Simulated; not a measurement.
# Zn_Sr (+1) in a 54-atom cell of SrCl2 (Fm-3m), part 2 of 2

One charge state (+1) of a substitutional impurity in SrCl2 (Fm-3m), run in a cell of 54 host atoms with 1 Sr taken out and 1 Zn put in.

Plane-wave PAW DFT, PBEsol; relaxation and single points of a defect supercell at fixed charge in a uniform background.

So far. Step 2 (Relaxing the atoms, PBEsol): Among the atoms that came to bonding distance: Cl5–Cl42 2.64 Å (from 3.45).

## 3. Levels and charges at this geometry

Level of this step: plane-wave PAW DFT, PBEsol; single point of a charged defect supercell on the structure relaxed with PBEsol.

Defect states can disperse in a cell of this size, so the energy is taken again at a 2×2×2 shifted mesh, on the relaxed structure. This run also reports how far each state near the gap is spread, and the spin density at the nuclei.

The sampling is now a 2×2×2 shifted mesh.

Contents of qp1_M1.point/input.yaml:

```yaml
crystal:
  checkpoint: "../qp1_M1.relax.run"
  host: checkpoint
total_charge: 1
basis:
  ecutwfc: 420
  xc_grid: 2
hamiltonian:
  xc: pbesol
kpoints:
  mp_grid: { grid: [2, 2, 2], shift: [0.5, 0.5, 0.5] }
magnetization:
  spin_polarized: true
  initial_magnetization: 1
  spin_locking: { lock_magnetization: hard }
scf:
  occupations: { method: fermi_dirac, width: 0.01 }
  max_iter: 60
output:
  forces: true
  eigenvalues: true
  charged_corrections:
    epsilon: 3.02
    static_epsilon: 7.8
    defect_position: [0.5, 0.333333, 0.666667]
  eigenstates: { localisation: true }
  populations: true
  efg: {}
checkpoint:
  read: "../qp1_M1.relax.run"
  write: "../qp1_M1.point.run"
  compress: false
  write_wavefunctions: false
  write_every: 100000
```

Started as:

```console
$ dft run input.yaml --threads 4 --pin off --max-ram 7536MiB --backend cpu --events-out ev --progress --plain --runs-dir out
```

Numbers of over 12 decimals in the logs are rounded to 6 here.

The log of the run:

```text
[...]
crystal.checkpoint: the structure is that of <dir>, a `relax` run, at its step 20: its result, under pbesol at a charge of 1 e; 54 atoms read, 0 with a starting moment; crystal.structure_sha256 for this input is
Sr: output.efg is read without spin–orbit coupling, which moves field gradients at and beside such atoms by some per cent and up to a factor of two; PAW files take it under magnetization.noncollinear and magnetization.spin_orbit
[...]
Crystal: 54 atoms, lattice volume = 1483.219 Å³
Basis set: ecut = 420 eV, 29085 PW (Γ), exchange–correlation on 144×200×200 points (8 copies of the dense FFT grid, shifted against one another)
Bands: 271, of which v1, the nominal top of the filled ones, is band 217 counted from 1 (216 counted from 0)
Symmetry: 1 space group operations
[...]
k-points: 4 of 8 (time reversal used)
[...]
Stability of the state it starts from, as read at its close in the collinear treatment: not read negative (Ritz values of 1 − χ₀K, real part plus size of imaginary part, from 0.97 to 1.3, by its mixing steps under no symmetry); [...]
Starting moments: Σ|m| = 1 μB on 54 of 54 sites; this step starts from the density that it was given
[...]
iter 1 solved again at ethr=2.53e-7 eV; its pass at ethr=3.10e-3 eV (dr2=1.10e-3 eV) is discarded
[...]
SCF iter   5: F=-100971.248898 eV  HF=-100971.248898 eV  |F-HF|=1.58e-8  |Δ(HF+E_count)|=   1.50e-7  Δρ=9.26e-7 (↑8.17e-7 ↓9.26e-7)  dr2=4.07e-8  dr2_m=4.94e-10  M=1.000 μB ∫|m|=1.071 μB  ethr=2.31e-11  ⟨swp⟩=8.2  Hψ=9572  notcnv=0
SCF 1 converged in 5 iterations: F = -100971.248898 eV  dr2 = 4.07e-8
[...]
SCF converged after 5 iterations
Magnetization: 1.0000 μB (217.0000 up, 216.0000 down)
Absolute magnetization: 1.0705 μB (∫|ρ↑−ρ↓|, with the PAW one-centre terms)
[...]
Per-site moments (μB) at R_I (Å): [(0.000687155, 1.210704), (0.000116212, 1.189160), (4.232466655755936e-5, 1.217824), [... 51 left out ...]
Free energy (F): -100971.248898 eV
[...]
Internal energy: -100971.248898 eV  (E = F + TS)
E sigma→0 (E₀):  -100971.248898 eV
Fermi energy:    3.584372 (↑ 5.485119, ↓ 3.544094) eV
[...]
--- Forces (eV/Å), atoms counted from 1 ---
  atom   1  Sr     0.00133101     0.00248294    -0.00132125
  atom   2  Cl     0.00149233     0.00126492     0.00179270
  [... 2 atoms left out ...]
  atom   5  Cl     0.00266811     0.00326651     0.00342466
  [... 2 atoms left out ...]
  atom   8  Cl    -0.00029458     0.00352754     0.00041608
  [... 5 atoms left out ...]
  atom  14  Cl     0.00297734     0.00332852     0.00235860
  [... 1 atom left out ...]
  atom  16  Sr     0.00371468     0.00149782     0.00498571
  [... 1 atom left out ...]
  atom  18  Cl    -0.00747259    -0.00086507     0.00491654
  [... 13 atoms left out ...]
  atom  32  Cl     0.00322878     0.00154063    -0.00328095
  [... 3 atoms left out ...]
  atom  36  Cl    -0.00084383    -0.00530601     0.00069129
  [... 5 atoms left out ...]
  atom  42  Cl     0.00394255     0.00477895    -0.00361681
  atom  43  Zn    -0.00222130    -0.00120992     0.00373233
  [... 1 atom left out ...]
  atom  45  Cl    -0.00175804    -0.00341397    -0.00210960
  [... 9 atoms left out ...]
  max |Σ_I F_I| component: 3.39e-5 eV/Å
--- PAW observables at the nuclei: V_zz in 10²¹ V/m², potentials from the cell's mean, atoms counted from 1 ---
  [... 8 lines on atoms farther from the defect left out ...]
  atom   5  Cl V_zz =   +19.126872   η = 0.0877   by run symmetry: allowed
            electrostatic potential = -1773.890732 V   contact ρ = 24020.651060 e/Å³   contact ρ_s (e/Å³): all electrons +0.794676, valence +0.947402
  [... 4 lines on atoms farther from the defect left out ...]
  atom   8  Cl V_zz =    +3.815422   η = 0.0413   by run symmetry: allowed
[...]
atom  14  Cl V_zz =    +2.072444   η = 0.9613   by run symmetry: allowed
[...]
atom  16  Sr V_zz =    +2.730552   η = 0.3602   by run symmetry: allowed
[...]
atom  18  Cl V_zz =   +10.481380   η = 0.0565   by run symmetry: allowed
[...]
atom  32  Cl V_zz =    -2.507732   η = 0.5450   by run symmetry: allowed
[...]
atom  36  Cl V_zz =   +10.312989   η = 0.0678   by run symmetry: allowed
[...]
atom  42  Cl V_zz =   +20.287928   η = 0.9077   by run symmetry: allowed
[...]
atom  43  Zn V_zz =    +1.402867   η = 0.6461   by run symmetry: allowed
[...]
atom  45  Cl V_zz =   +11.261738   η = 0.0506   by run symmetry: allowed
[...]
--- Charged-cell corrections in eV (Makov–Payne, q = +1.000 e, ε = 3.020 of the electrons, 7.800 with the ions) ---
[...]
E_corr1          = +0.586238  (monopole, q²α_M/2εL)
  F Makov-Payne    = n/a  (the rows are of the electrons' constant alone; dft place-levels tells what screens the charge)
[...]
--- Band table (eV; the first three rows and the last of 8) ---
[...]
[... further k-points left out ...]
--- Löwdin populations: 54 sites ---
  site symbol       q [e]    m [muB]
     0     Sr      8.3568     0.0004
     1     Cl      7.7032     0.0001
  [... 2 atoms left out ...]
     4     Cl      7.4161     0.3917
  [... 2 atoms left out ...]
     7     Cl      7.6767     0.0001
  [... 5 atoms left out ...]
    13     Cl      7.6930     0.0412
  [... 1 atom left out ...]
    15     Sr      8.3537     0.0001
  [... 1 atom left out ...]
    17     Cl      7.6429     0.0010
  [... 13 atoms left out ...]
    31     Cl      7.7063     0.0187
  [... 3 atoms left out ...]
    35     Cl      7.6468     0.0005
  [... 5 atoms left out ...]
    41     Cl      7.3351     0.4618
    42     Zn     10.6460    -0.0010
  [... 1 atom left out ...]
    44     Cl      7.6398     0.0004
  [... 9 atoms left out ...]
  spilling = 0.008446 (of n_electrons = 433.000000)
```

It took 6.2 min on 4 threads of Arm Neoverse N1, shared host; peak memory 5.2 GiB.

The column dr2 measures how far the density is from self-consistency, as an energy; F and HF (Harris–Foulkes) agree once it is small.

Under PBEsol at a 2×2×2 shifted mesh the largest force component on this structure is 0.01 eV/Å.

States next to the filling edge at the first k-point, on the run's own zero (eigenstates.tsv). The participation number counts the atoms that a state is spread over, of 54; bands count from 0.

| spin | band | energy (eV) | occupation | participation | largest share on | share |
| --- | --- | --- | --- | --- | --- | --- |
| down | 210 | 2.933 | 1.00 | 32.1 | Cl27 | 0.06 |
| down | 211 | 2.964 | 1.00 | 25.5 | Cl38 | 0.07 |
| down | 212 | 3.028 | 1.00 | 20.4 | Cl32 | 0.14 |
| down | 213 | 3.082 | 1.00 | 20.3 | Cl32 | 0.14 |
| down | 214 | 3.105 | 1.00 | 20.4 | Cl14 | 0.10 |
| down | 215 | 3.184 | 1.00 | 6.8 | Cl14 | 0.32 |
| down | 216 | 3.903 | 0.00 | 2.9 | Cl42 | 0.44 |
| down | 217 | 7.711 | 0.00 | 6.7 | Zn43 | 0.34 |
| down | 218 | 8.765 | 0.00 | 50.5 | Cl38 | 0.03 |
| down | 219 | 8.953 | 0.00 | 41.5 | Sr22 | 0.04 |
| down | 220 | 8.986 | 0.00 | 38.9 | Sr40 | 0.06 |
| up | 211 | 2.952 | 1.00 | 26.2 | Cl38 | 0.08 |
| up | 212 | 2.996 | 1.00 | 27.0 | Cl8 | 0.08 |
| up | 213 | 3.062 | 1.00 | 18.1 | Cl32 | 0.17 |
| up | 214 | 3.085 | 1.00 | 19.7 | Cl14 | 0.12 |
| up | 215 | 3.126 | 1.00 | 12.7 | Cl32 | 0.17 |
| up | 216 | 3.260 | 1.00 | 6.0 | Cl42 | 0.26 |
| up | 217 | 7.693 | 0.00 | 6.7 | Zn43 | 0.34 |
| up | 218 | 8.758 | 0.00 | 50.3 | Cl38 | 0.03 |
| up | 219 | 8.950 | 0.00 | 41.9 | Sr31 | 0.04 |
| up | 220 | 8.984 | 0.00 | 39.4 | Sr40 | 0.06 |
| up | 221 | 8.992 | 0.00 | 41.4 | Sr46 | 0.05 |

Under PBEsol at the first k-point of a 2×2×2 shifted mesh, the highest filled state is spin up, spread over 6 of 54 atoms, and the lowest empty one, 0.64 eV above it, is spin down, spread over 3 of 54 atoms.

Valence electrons by atom (Löwdin), nearest atoms first, with the excess over far atoms of the same element, which can also hold differences between inequivalent host sites (the log counts sites from 0):

| atom | distance from the centre (Å) | electrons | excess |
| --- | --- | --- | --- |
| Zn43 | 0.71 | 10.646 | - |
| Cl42 | 1.84 | 7.335 | -0.374 |
| Cl45 | 2.43 | 7.640 | -0.069 |
| Cl36 | 2.55 | 7.647 | -0.062 |
| Cl18 | 2.59 | 7.643 | -0.066 |
| Cl32 | 3.21 | 7.706 | -0.003 |
| Cl8 | 3.22 | 7.677 | -0.033 |
| Cl14 | 3.24 | 7.693 | -0.016 |

The largest moments in the atoms' spheres: Cl42 0.37, Cl5 0.34, Cl9 0.06, Cl14 0.04, Cl32 0.02, Cl53 0.01 μB.

Contact couplings A = (2/3) μ0 ge μB gN μN ρs / (2S h), for each element's most abundant magnetic isotope:

```
atom  isotope  distance from the centre (Å)  contact spin density (e/Å³)  A (MHz)
 Cl5     35Cl                          3.27                        0.795     51.6
Cl42     35Cl                          1.84                        0.541     35.2
 Cl9     35Cl                          5.65                        0.147      9.5
Cl14     35Cl                          3.24                       0.0685      4.5
Zn43     67Zn                          0.71                      -0.0958     -4.0
Cl32     35Cl                          3.21                       0.0336      2.2
Sr40     87Sr                          4.96                      -0.0399      1.1
Cl53     35Cl                          5.64                       0.0155      1.0
Cl36     35Cl                          2.55                      -0.0146     -0.9
Cl18     35Cl                          2.59                      -0.0145     -0.9
```

From the caveats of place-levels on the PBEsol run of this state at a 2×2×2 shifted mesh, each cut to its opening words:

- charge +1 (1 μB): its alignment with the host at atomic sites is doubtful: the mean over the far sites moves by +0.0733 eV from their farther parts to their nearer, more than [...]
- charge +1 (1 μB): flagged: stability check not made

## 4. Summary of results

```yaml
charge: +1
total_moment: 1.00 μB, locked in the input
energy_gained_in_the_first_finished_relaxation_of_this_state_as_set_up: 1.68 eV, from the randomly displaced start
largest_displacement_from_the_ideal_sites: 1.36 Å
neighbours_of_zn43: Cl 2.35, Cl 2.35, Cl 2.38, Cl 2.50, Cl 2.51, Cl 3.49 Å
move_of_zn43_off_its_site: 0.71 Å
highest_filled_state_at_the_first_k_point: spin up, spread over 6 of 54 atoms
lowest_empty_state_at_the_first_k_point: 0.64 eV above it, spin down, spread over 3 of 54 atoms
largest_moment_in_an_atom_s_sphere: 0.37 μB on Cl42
largest_contact_hyperfine_coupling: 52 MHz (35Cl, Cl5)
```

What this shows: At charge +1 the cell relaxes by 1.68 eV from its start (a figure that depends in part on that start) in its first finished relaxation; after the last one (PBEsol) atoms stand up to 1.36 Å from the ideal sites; at the first k-point the highest filled state is spread over 6 of 54 atoms and the lowest empty one lies 0.64 eV above it. place-levels (PBEsol) holds charge +1 at 1 μB, and puts (+1/0) at -0.14 eV above the valence top, with a gap of 5.25 eV. The energy fell by 1.679 eV from the randomly displaced start; against the sites as typed, Cl42 ends farthest off, by 1.36 Å, once the mean shift is taken out. Zn43 ends 0.71 Å from where it was put, so the defect's name tells the start alone. Against a neutral run at the same places, place-levels reads the difference in charge as narrow (1.07 Å where it is widest against the cell, wide from 1.38 Å); the carrier so read can be that of either run. Keep in mind: PBEsol makes the gap too small and tends to spread out bound carriers.

[Logs are printed without paths, hosts, clocks, repeated set-up lines and the standing remarks that a program may print on its own settings, such as how far it seeks lower states.]

[Hosts, paths, dates, database ids (printed as entryN), source tags and the programs' standing remarks are cut or masked in the printed files.]

[A defect's name tells the site on which it was built; relaxed atoms can leave that site.]

[For some hosts the program warned that the k-mesh of the response run may be too coarse for force constants and the static dielectric constant; such warnings are not shown here.]
